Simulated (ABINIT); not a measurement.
# A GW chain in ABINIT: NbAgO3 (Pm-3m), part 2 of 3

Wanted: ground state, empty states, screening and self-energy for NbAgO3 (Pm-3m).

ABINIT 10.8.3; PBEsol and many-body steps on it, plane waves. Known limits of the many-body steps: not at the basis limit; screening head approximate; d shell near the gap, gap tends to lie low; coarse k mesh.

So far. Step 2 (Ground state): The gap is indirect, with the least direct gap 0.11 eV higher.

### 3. Bands along the symmetry lines

Level of this step: DFT, PBEsol with spin-orbit coupling, plane waves, norm-conserving pseudopotentials (ABINIT).

Levels along a band path, at the cheap level, show where the edges lie and whether the meshes to come will hold them.

run.abi reads:

```
acell 3*1.0 Angstrom
rprim 
  4.023986000000 0.000000000000 0.000000000000
  0.000000000000 4.023986000000 0.000000000000
  0.000000000000 0.000000000000 4.023986000000
ntypat 3
znucl 41 47 8
natom 5
typat 1 2 3 3 3
xred 
  0.000000000000 0.000000000000 0.000000000000
  0.500000000000 0.500000000000 0.500000000000
  0.500000000000 0.000000000000 0.000000000000
  0.000000000000 0.500000000000 0.000000000000
  0.000000000000 0.000000000000 0.500000000000
pp_dirpath "pseudos"
pseudos "Nb.upf, Ag.upf, O.upf"
ecut 37
nspinor 2
iscf -2
irdden 1
kptopt 0
nkpt 26
kpt 
  0.00000000 0.00000000 0.00000000
  0.00000000 0.12500000 0.00000000
  0.00000000 0.25000000 0.00000000
  0.00000000 0.37500000 0.00000000
  0.00000000 0.50000000 0.00000000
  0.12500000 0.50000000 0.00000000
  0.25000000 0.50000000 0.00000000
  0.37500000 0.50000000 0.00000000
  0.50000000 0.50000000 0.00000000
  0.37500000 0.37500000 0.00000000
  0.25000000 0.25000000 0.00000000
  0.12500000 0.12500000 0.00000000
  0.00000000 0.00000000 0.00000000
  0.12500000 0.12500000 0.12500000
  0.25000000 0.25000000 0.25000000
  0.37500000 0.37500000 0.37500000
  0.50000000 0.50000000 0.50000000
  0.37500000 0.50000000 0.37500000
  0.25000000 0.50000000 0.25000000
  0.12500000 0.50000000 0.12500000
  0.00000000 0.50000000 0.00000000
  0.50000000 0.50000000 0.50000000
  0.50000000 0.50000000 0.37500000
  0.50000000 0.50000000 0.25000000
  0.50000000 0.50000000 0.12500000
  0.50000000 0.50000000 0.00000000
istwfk *1
nband 66
nbdbuf 6
tolwfr 1e-08
nstep 40
prtwf 0
prtvol 0
indata_prefix "in"
outdata_prefix "out"
tmpdata_prefix "tmp"
```

The run is started by

```console
OMP_NUM_THREADS=1 mpirun -n 4 abinit run.abi > log
```

Numbers of over 12 decimals in the logs are rounded to 6 here.

The log of the run:

```text
.Version 10.8.3 of ABINIT. v10.8.2 released Aug 2026.

 Symmetries : space group Pm -3 m (#221); Bravais cP (primitive cubic)
[... echo of the input left out ...]
== DATASET  1 ==================================================================
-   mpi_nproc: 4, omp_nthreads: 1 (-1 if OMP is not activated)

--- !DatasetInfo
iteration_state: {dtset: 1, }
dimensions: {natom: 5, nkpt: 26, mband: 66, nsppol: 1, nspinor: 2, nspden: 1, mpw: 4761, }
cutoff_energies: {ecut:  37.0, pawecutdg:  -1.0, }
electrons: {nelect:   5.00000000E+01, charge:   0.00000000E+00, occopt:   1.00000000E+00, tsmear:   1.00000000E-02, }

 Real(R)+Recip(G) space primitive vectors, cartesian coordinates (Bohr,Bohr^-1):
 R(1)=  7.6042315  0.0000000  0.0000000  G(1)=  0.1315057  0.0000000  0.0000000
 R(2)=  0.0000000  7.6042315  0.0000000  G(2)=  0.0000000  0.1315057  0.0000000
 R(3)=  0.0000000  0.0000000  7.6042315  G(3)=  0.0000000  0.0000000  0.1315057
 Unit cell volume ucvol=  4.3970964E+02 bohr^3
 Angles (23,13,12)=  9.00000000E+01  9.00000000E+01  9.00000000E+01 degrees

 getcut: wavevector=  0.0000  0.0000  0.0000  ngfft=  45  45  45
         ecut(hartree)=     37.000   => boxcut(ratio)=   2.11316

--- Pseudopotential description ------------------------------------------------
- Nb Generated using ONCVPSP code by D. R. Hamann
- 41.00000  13.00000  180509                  znucl, zion, pspdat
12 -116133 2 -1 1660                          pspcod,pspxc,lmax,lloc,mmax
     nproj     2     3     3     0
     spin-orbit psp
        nprojso     4     3     0
  pspatm : epsatm=   15.67825257
         --- l  ekb(1:nproj) -->
             0    1.343599   12.951723
             1    7.759858    0.781532    0.004956
             2    3.545589    1.094506    0.000573
  spin-orbit 1   -0.392504    0.240366    0.042810   -0.000105
  spin-orbit 2    0.177338    0.012466   -0.011612
 pspatm: atomic psp has been read  and splines computed

- Ag Generated using ONCVPSP code by D. R. Hamann
- 47.00000  19.00000  180509                  znucl, zion, pspdat
12 -116133 2 -1 1538                          pspcod,pspxc,lmax,lloc,mmax
     nproj     2     4     3     0
     spin-orbit psp
        nprojso     4     3     0
  pspatm : epsatm=   27.65903845
         --- l  ekb(1:nproj) -->
             0   -0.401281    9.562358
             1    3.398412   -0.136314   -0.004982    0.000061
             2   -1.637685   -0.399916   -0.000028
  spin-orbit 1    0.382171   -0.137591    0.014629   -0.000731
  spin-orbit 2    0.045122    0.011531   -0.000518
 pspatm: atomic psp has been read  and splines computed

- O Generated using ONCVPSP code by D. R. Hamann
-  8.00000   6.00000  180509                  znucl, zion, pspdat
12 -116133 2 -1 936                           pspcod,pspxc,lmax,lloc,mmax
     nproj     2     2     2     0
     spin-orbit psp
        nprojso     2     2     0
  pspatm : epsatm=    6.23093634
[...]
7.74E-05  4.91E-04
[...]
Non-SCF case, kpt   25 (  0.50000  0.50000  0.12500), residuals and eigenvalues=
[...]
Non-SCF case, kpt   26 (  0.50000  0.50000  0.00000), residuals and eigenvalues=
[...]
3.9387E-01  3.9387E-01  4.1932E-01  4.1932E-01  4.5406E-01  4.5406E-01
  5.1615E-01  5.1615E-01  5.2326E-01  5.2326E-01  5.7545E-01  5.7546E-01

--- !ResultsGS
iteration_state: {dtset: 1, }
comment   : Summary of ground state results
lattice_vectors:
- [  7.6042315,   0.0000000,   0.0000000, ]
- [  0.0000000,   7.6042315,   0.0000000, ]
- [  0.0000000,   0.0000000,   7.6042315, ]
lattice_lengths: [   7.60423,    7.60423,    7.60423, ]
lattice_angles: [ 90.000,  90.000,  90.000, ] # degrees, (23, 13, 12)
lattice_volume:   4.3970964E+02
convergence: {deltae:  0.000E+00, res2:  0.000E+00, residm:  9.978E-09, diffor:  0.000E+00, }
etotal    :  -2.66675973E+02
entropy   :   0.00000000E+00
fermie    :   2.24260466E-01
cartesian_stress_tensor: null
pressure_GPa: null
xred      :
- [  0.0000E+00,   0.0000E+00,   0.0000E+00, Nb]
- [  5.0000E-01,   5.0000E-01,   5.0000E-01, Ag]
- [  5.0000E-01,   0.0000E+00,   0.0000E+00,  O]
- [  0.0000E+00,   5.0000E-01,   0.0000E+00,  O]
- [  0.0000E+00,   0.0000E+00,   5.0000E-01,  O]
cartesian_forces: null
force_length_stats: {min: null, max: null, mean: null, }

 Integrated electronic density in atomic spheres:
 ------------------------------------------------
 Atom  Sphere_radius  Integrated_density
[...]
================================================================================

 ----iterations are completed or convergence reached----

 Mean square residual over all n,k,spin=   53.237E-10; max=  99.783E-10
 reduced coordinates (array xred) for    5 atoms
[...]
0.000000000000      0.500000000000      0.000000000000
       0.000000000000      0.000000000000      0.500000000000

 cartesian coordinates (angstrom) at end:
[...]
4      0.000000     2.011993     0.000000
    5      0.000000     0.000000     2.011993
 length scales=  1.889726125908  1.889726125908  1.889726125908 bohr
              =  1.000000000000  1.000000000000  1.000000000000 angstroms
 prteigrs : about to open file out_EIG
 Eigenvalues (hartree) for nkpt=  26  k points:
 kpt#   1, nband= 66, wtk=  1.00000, kpt=  0.0000  0.0000  0.0000 (reduced coord)
[...]
kpt#   2, nband= 66, wtk=  1.00000, kpt=  0.0000  0.1250  0.0000 (reduced coord)
[...]
kpt#   3, nband= 66, wtk=  1.00000, kpt=  0.0000  0.2500  0.0000 (reduced coord)
[...]
kpt#  25, nband= 66, wtk=  1.00000, kpt=  0.5000  0.5000  0.1250 (reduced coord)
[...]
0.58003    0.58006
 kpt#  26, nband= 66, wtk=  1.00000, kpt=  0.5000  0.5000  0.0000 (reduced coord)
[...]
0.22426    0.22426    0.36199    0.36199    0.36454    0.36454    0.39387    0.39387
   0.41932    0.41932    0.45406    0.45406    0.51615    0.51615    0.52326    0.52326
   0.57545    0.57546

== END DATASET(S) ==============================================================
================================================================================

 -outvars: echo values of variables after computation  --------
            nband          66
             nkpt          26
          spgroup         221
 [... the other variables as echoed above ...]

 Calculation completed.
```

The job ended after 3.4 min (4 MPI ranks of Arm Neoverse V1, shared host; peak memory 0.55 GiB).

Numbers from this step:

* gap: 1.296 eV
* k of the valence top: 0.5, 0.5, 0
* k of the conduction bottom: 0, 0.5, 0
* least direct gap: 1.405 eV

The gap is 1.296 eV, as in the run before at this level.

The electronic bands at the labelled points (eV, zero at the top of the highest filled band):

| point | band 47 | band 48 | band 49 | band 50 | band 51 | band 52 | band 53 | band 54 |
| --- | --- | --- | --- | --- | --- | --- | --- | --- |
| Γ | -1.07 | -1.07 | -1.07 | -1.07 | 1.40 | 1.40 | 1.40 | 1.40 |
| halfway | -0.64 | -0.64 | -0.50 | -0.50 | 1.37 | 1.37 | 2.64 | 2.64 |
| X | -0.25 | -0.25 | -0.11 | -0.11 | 1.30 | 1.30 | 3.71 | 3.71 |
| halfway | -0.47 | -0.47 | -0.27 | -0.27 | 2.65 | 2.65 | 3.76 | 3.76 |
| M | -0.53 | -0.53 | 0.00 | 0.00 | 3.75 | 3.75 | 3.82 | 3.82 |
| halfway | -0.63 | -0.63 | -0.51 | -0.51 | 2.62 | 2.62 | 2.71 | 2.71 |
| Γ | -1.07 | -1.07 | -1.07 | -1.07 | 1.40 | 1.40 | 1.40 | 1.40 |
| halfway | -0.25 | -0.25 | -0.20 | -0.20 | 2.77 | 2.77 | 3.39 | 3.39 |
| R | -0.31 | -0.31 | -0.31 | -0.31 | 3.29 | 3.29 | 4.80 | 4.80 |
| halfway | -0.32 | -0.32 | -0.24 | -0.24 | 3.27 | 3.27 | 3.88 | 3.88 |
| X | -0.25 | -0.25 | -0.11 | -0.11 | 1.30 | 1.30 | 3.71 | 3.71 |
| jump to R | -0.31 | -0.31 | -0.31 | -0.31 | 3.29 | 3.29 | 4.80 | 4.80 |
| halfway | -0.34 | -0.34 | -0.14 | -0.14 | 4.01 | 4.01 | 4.13 | 4.13 |
| M | -0.53 | -0.53 | 0.00 | 0.00 | 3.75 | 3.75 | 3.82 | 3.82 |

### 4. Empty states on the mesh, 2×2×2 mesh, 122 bands

The sums over transitions need many empty states on a uniform mesh; this step solves for them.

run.abi reads:

```
acell 3*1.0 Angstrom
rprim 
  4.023986000000 0.000000000000 0.000000000000
  0.000000000000 4.023986000000 0.000000000000
  0.000000000000 0.000000000000 4.023986000000
ntypat 3
znucl 41 47 8
natom 5
typat 1 2 3 3 3
xred 
  0.000000000000 0.000000000000 0.000000000000
  0.500000000000 0.500000000000 0.500000000000
  0.500000000000 0.000000000000 0.000000000000
  0.000000000000 0.500000000000 0.000000000000
  0.000000000000 0.000000000000 0.500000000000
pp_dirpath "pseudos"
pseudos "Nb.upf, Ag.upf, O.upf"
ecut 37
nspinor 2
ngkpt 2 2 2
nshiftk 1
shiftk 0 0 0
kptopt 1
chksymbreak 0
iscf -2
irdden 1
istwfk *1
nband 122
nbdbuf 10
tolwfr 1e-09
nstep 60
prtvol 0
indata_prefix "in"
outdata_prefix "out"
tmpdata_prefix "tmp"
```

The log of the run:

```text
.Version 10.8.3 of ABINIT. v10.8.2 released Aug 2026.

 Symmetries : space group Pm -3 m (#221); Bravais cP (primitive cubic)
[... echo of the input left out ...]
== DATASET  1 ==================================================================
-   mpi_nproc: 4, omp_nthreads: 1 (-1 if OMP is not activated)

--- !DatasetInfo
iteration_state: {dtset: 1, }
dimensions: {natom: 5, nkpt: 4, mband: 122, nsppol: 1, nspinor: 2, nspden: 1, mpw: 4748, }
cutoff_energies: {ecut:  37.0, pawecutdg:  -1.0, }
electrons: {nelect:   5.00000000E+01, charge:   0.00000000E+00, occopt:   1.00000000E+00, tsmear:   1.00000000E-02, }

 Real(R)+Recip(G) space primitive vectors, cartesian coordinates (Bohr,Bohr^-1):
 R(1)=  7.6042315  0.0000000  0.0000000  G(1)=  0.1315057  0.0000000  0.0000000
 R(2)=  0.0000000  7.6042315  0.0000000  G(2)=  0.0000000  0.1315057  0.0000000
 R(3)=  0.0000000  0.0000000  7.6042315  G(3)=  0.0000000  0.0000000  0.1315057
 Unit cell volume ucvol=  4.3970964E+02 bohr^3
 Angles (23,13,12)=  9.00000000E+01  9.00000000E+01  9.00000000E+01 degrees

 getcut: wavevector=  0.0000  0.0000  0.0000  ngfft=  45  45  45
         ecut(hartree)=     37.000   => boxcut(ratio)=   2.11316

--- Pseudopotential description ------------------------------------------------
- Nb Generated using ONCVPSP code by D. R. Hamann
- 41.00000  13.00000  180509                  znucl, zion, pspdat
12 -116133 2 -1 1660                          pspcod,pspxc,lmax,lloc,mmax
     nproj     2     3     3     0
     spin-orbit psp
        nprojso     4     3     0
  pspatm : epsatm=   15.67825257
         --- l  ekb(1:nproj) -->
             0    1.343599   12.951723
             1    7.759858    0.781532    0.004956
             2    3.545589    1.094506    0.000573
  spin-orbit 1   -0.392504    0.240366    0.042810   -0.000105
  spin-orbit 2    0.177338    0.012466   -0.011612
 pspatm: atomic psp has been read  and splines computed

- Ag Generated using ONCVPSP code by D. R. Hamann
- 47.00000  19.00000  180509                  znucl, zion, pspdat
12 -116133 2 -1 1538                          pspcod,pspxc,lmax,lloc,mmax
     nproj     2     4     3     0
     spin-orbit psp
        nprojso     4     3     0
  pspatm : epsatm=   27.65903845
         --- l  ekb(1:nproj) -->
             0   -0.401281    9.562358
             1    3.398412   -0.136314   -0.004982    0.000061
             2   -1.637685   -0.399916   -0.000028
  spin-orbit 1    0.382171   -0.137591    0.014629   -0.000731
  spin-orbit 2    0.045122    0.011531   -0.000518
 pspatm: atomic psp has been read  and splines computed

- O Generated using ONCVPSP code by D. R. Hamann
-  8.00000   6.00000  180509                  znucl, zion, pspdat
12 -116133 2 -1 936                           pspcod,pspxc,lmax,lloc,mmax
     nproj     2     2     2     0
     spin-orbit psp
        nprojso     2     2     0
  pspatm : epsatm=    6.23093634
[...]
Non-SCF case, kpt    1 (  0.00000  0.00000  0.00000), residuals and eigenvalues=
  3.09E-10  4.21E-10  5.08E-10  7.15E-10  1.97E-10  3.72E-10  8.53E-11  2.20E-10
  6.73E-10  9.04E-10  3.97E-10  6.66E-10  2.36E-10  3.38E-10  4.97E-10  9.37E-10
  2.00E-10  3.56E-10  1.63E-10  1.66E-10  2.72E-10  3.72E-10  1.06E-10  3.12E-10
[...]
1.17E-05  3.99E-05
 -3.0436E+00 -3.0436E+00 -1.8347E+00 -1.8347E+00 -1.8035E+00 -1.8035E+00
 -1.6471E+00 -1.6471E+00 -1.6471E+00 -1.6471E+00 -9.7831E-01 -9.7831E-01
 -9.0081E-01 -9.0081E-01 -9.0081E-01 -9.0081E-01 -4.1616E-01 -4.1616E-01
[...]
1.3958E+00  1.3958E+00  1.3958E+00  1.3958E+00  1.4208E+00  1.4208E+00
  1.4208E+00  1.4208E+00  1.4209E+00  1.4209E+00  1.5297E+00  1.5317E+00
  1.5431E+00  1.5439E+00
 prteigrs : prtvol=0 or 1, do not print more k-points.

--- !ResultsGS
iteration_state: {dtset: 1, }
comment   : Summary of ground state results
lattice_vectors:
- [  7.6042315,   0.0000000,   0.0000000, ]
- [  0.0000000,   7.6042315,   0.0000000, ]
- [  0.0000000,   0.0000000,   7.6042315, ]
lattice_lengths: [   7.60423,    7.60423,    7.60423, ]
lattice_angles: [ 90.000,  90.000,  90.000, ] # degrees, (23, 13, 12)
lattice_volume:   4.3970964E+02
convergence: {deltae:  0.000E+00, res2:  0.000E+00, residm:  9.928E-10, diffor:  0.000E+00, }
etotal    :  -2.66675973E+02
entropy   :   0.00000000E+00
fermie    :   2.24260466E-01
cartesian_stress_tensor: null
pressure_GPa: null
xred      :
- [  0.0000E+00,   0.0000E+00,   0.0000E+00, Nb]
- [  5.0000E-01,   5.0000E-01,   5.0000E-01, Ag]
- [  5.0000E-01,   0.0000E+00,   0.0000E+00,  O]
- [  0.0000E+00,   5.0000E-01,   0.0000E+00,  O]
- [  0.0000E+00,   0.0000E+00,   5.0000E-01,  O]
cartesian_forces: null
force_length_stats: {min: null, max: null, mean: null, }

 Integrated electronic density in atomic spheres:
 ------------------------------------------------
 Atom  Sphere_radius  Integrated_density
[...]
================================================================================

 ----iterations are completed or convergence reached----

 Mean square residual over all n,k,spin=   46.616E-11; max=  99.278E-11
 reduced coordinates (array xred) for    5 atoms
[...]
0.000000000000      0.500000000000      0.000000000000
       0.000000000000      0.000000000000      0.500000000000

 cartesian coordinates (angstrom) at end:
[...]
4      0.000000     2.011993     0.000000
    5      0.000000     0.000000     2.011993
 length scales=  1.889726125908  1.889726125908  1.889726125908 bohr
              =  1.000000000000  1.000000000000  1.000000000000 angstroms
 prteigrs : about to open file out_EIG
 Eigenvalues (hartree) for nkpt=   4  k points:
 kpt#   1, nband=122, wtk=  0.12500, kpt=  0.0000  0.0000  0.0000 (reduced coord)
[...]
1.34840    1.34840    1.34840    1.34840    1.39580    1.39580    1.39580    1.39580
   1.42085    1.42085    1.42085    1.42085    1.42085    1.42085    1.52970    1.53166
   1.54315    1.54389
 prteigrs : prtvol=0 or 1, do not print more k-points.

== END DATASET(S) ==============================================================
================================================================================

 -outvars: echo values of variables after computation  --------
            nband         122
             nkpt           4
          spgroup         221
 [... the other variables as echoed above ...]

 Calculation completed.
```

Elapsed: 87 s, on 4 MPI ranks; peak memory 0.4 GiB; 5.8 min of CPU time.

Numbers from this step:

| Item | Value |
| --- | --- |
| gap | 1.296 eV |
| k of the valence top | 0.5, 0.5, 0 |
| k of the conduction bottom | 0.5, 0, 0 |
| least direct gap | 1.405 eV |
| k points computed | 4 |
| lowest point of the top converged band, above the valence top | 30.52 eV |

On this mesh the gap is 1.296 eV.

### 5. Screening, 2×2×2 mesh, 112 bands, screening to 98 eV

The RPA dielectric matrix is built and inverted for each q.

This step: RPA screening on PBEsol with spin-orbit coupling, plane waves, norm-conserving pseudopotentials.

run.abi: that of step 4 with these lines changed.

```diff
@@ -24,10 +24,11 @@
 chksymbreak 0
-iscf -2
-irdden 1
 istwfk *1
-nband 122
-nbdbuf 10
-tolwfr 1e-09
-nstep 60
-prtvol 0
+occopt 1
+irdwfk 1
+optdriver 3
+nband 112
+ecuteps 3.6
+inclvkb 0
+awtr 1
+symchi 1
 indata_prefix "in"
```

The log of the run:

```text
.Version 10.8.3 of ABINIT. v10.8.2 released Aug 2026.

 Symmetries : space group Pm -3 m (#221); Bravais cP (primitive cubic)
[... echo of the input left out ...]
== DATASET  1 ==================================================================
-   mpi_nproc: 4, omp_nthreads: 1 (-1 if OMP is not activated)

--- !DatasetInfo
iteration_state: {dtset: 1, }
dimensions: {natom: 5, nkpt: 4, mband: 112, nsppol: 1, nspinor: 2, nspden: 1, mpw: 4748, }
cutoff_energies: {ecut:  37.0, pawecutdg:  -1.0, }
electrons: {nelect:   5.00000000E+01, charge:   0.00000000E+00, occopt:   1.00000000E+00, tsmear:   1.00000000E-02, }

 SCREENING: Calculation of the susceptibility and dielectric matrices

 Based on a program developped by R.W. Godby, V. Olevano, G. Onida, and L. Reining.
 Incorporated in ABINIT by V. Olevano, G.-M. Rignanese, and M. Torrent.
.Using double precision arithmetic ; gwpc =  8

[... cell and pseudopotentials left out ...]
--------------------------------------------------------------------------------

 ==== K-mesh for the wavefunctions ====
 Number of points in the irreducible wedge :     4
[... list of points left out ...]
 Together with 48 symmetry operations and time-reversal symmetry
 yields     8 points in the full Brillouin Zone.

 ==== Q-mesh for the screening function ====
 Number of points in the irreducible wedge :     4
[... list of points left out ...]
 Together with 48 symmetry operations and time-reversal symmetry
 yields     8 points in the full Brillouin Zone.

 setmesh: FFT mesh size selected  =    27x   27x   27
          total number of points  =        19683

 vcoul_init : cutoff-mode = AUXILIARY_FUNCTION
 q-points for optical limit:   1
     1)      0.000010    0.000020    0.000030

- screening: taking advantage of time-reversal symmetry
- Maximum band index for partially occupied states nbvw = 50
- Remaining bands to be divided among processors   nbcw = 62
- Number of bands treated by each node ~15

 Number of electrons calculated from density =   50.0000; Expected =   50.0000
 average of density, n =  0.113711
 r_s =    1.2805
 omega_plasma =   32.5280 [eV]

 calculating chi0 at frequencies [eV] :
  1    0.000000E+00    0.000000E+00
  2    0.000000E+00    3.252802E+01

--------------------------------------------------------------------------------
  q-point number  1        q = ( 0.000000, 0.000000, 0.000000) [r.l.u.]
--------------------------------------------------------------------------------
[... chi0 elements left out ...]
 For q-point:  0.000010 0.000020 0.000030
  dielectric constant =  21.0422
  dielectric constant without local fields =  21.8474

  Average fulfillment of the sum rule on Im[epsilon] for q-point    1 :     27.37  [%]
[... wings left out ...]
  q-point number  2        q = ( 0.500000, 0.000000, 0.000000) [r.l.u.]
--------------------------------------------------------------------------------
[... chi0 elements left out ...]
  Average fulfillment of the sum rule on Im[epsilon] for q-point    2 :     37.53  [%]

 [... 2 further q-points ...]
```

Elapsed: 17 s, on 4 MPI ranks; peak memory 1.1 GiB.

Numbers from this step:

| Property | Result |
| --- | --- |
| ε∞ with local fields, on this mesh, along the program's q direction | 21.04 |
| the same without local fields | 21.85 |
| plasma frequency | 32.53 eV |
| plane waves in the screening matrix | 147 |

Local fields lower ε∞ by 4 %. On a Γ-centred mesh this coarse the value itself is usually too large, while a short band sum pulls it down.

[end of part 2 of 3]

[Paths, hosts, dates, memory and timing lines, banners, echoed tables and standing remarks are left out of the program output.]

[Logs are printed without paths, hosts, clocks, repeated set-up lines and the standing remarks that a program may print on its own settings, such as how far it seeks lower states.]

[Runs of the session that timed out or met a known fault of the program may be left out.]

[Hosts, paths, dates, database ids (printed as entryN), source tags and the programs' standing remarks are cut or masked in the printed files.]

[G0W0 gaps are taken among the corrected bands and points alone; a level outside them can change the order at an edge.]

[Where the unnamed code stands beside ABINIT at settings called matched, ABINIT's density can come from a denser mesh and the files from another edition; pairs whose starting gaps differed by over 0.03 eV were left out, so agreement reads better than it is.]
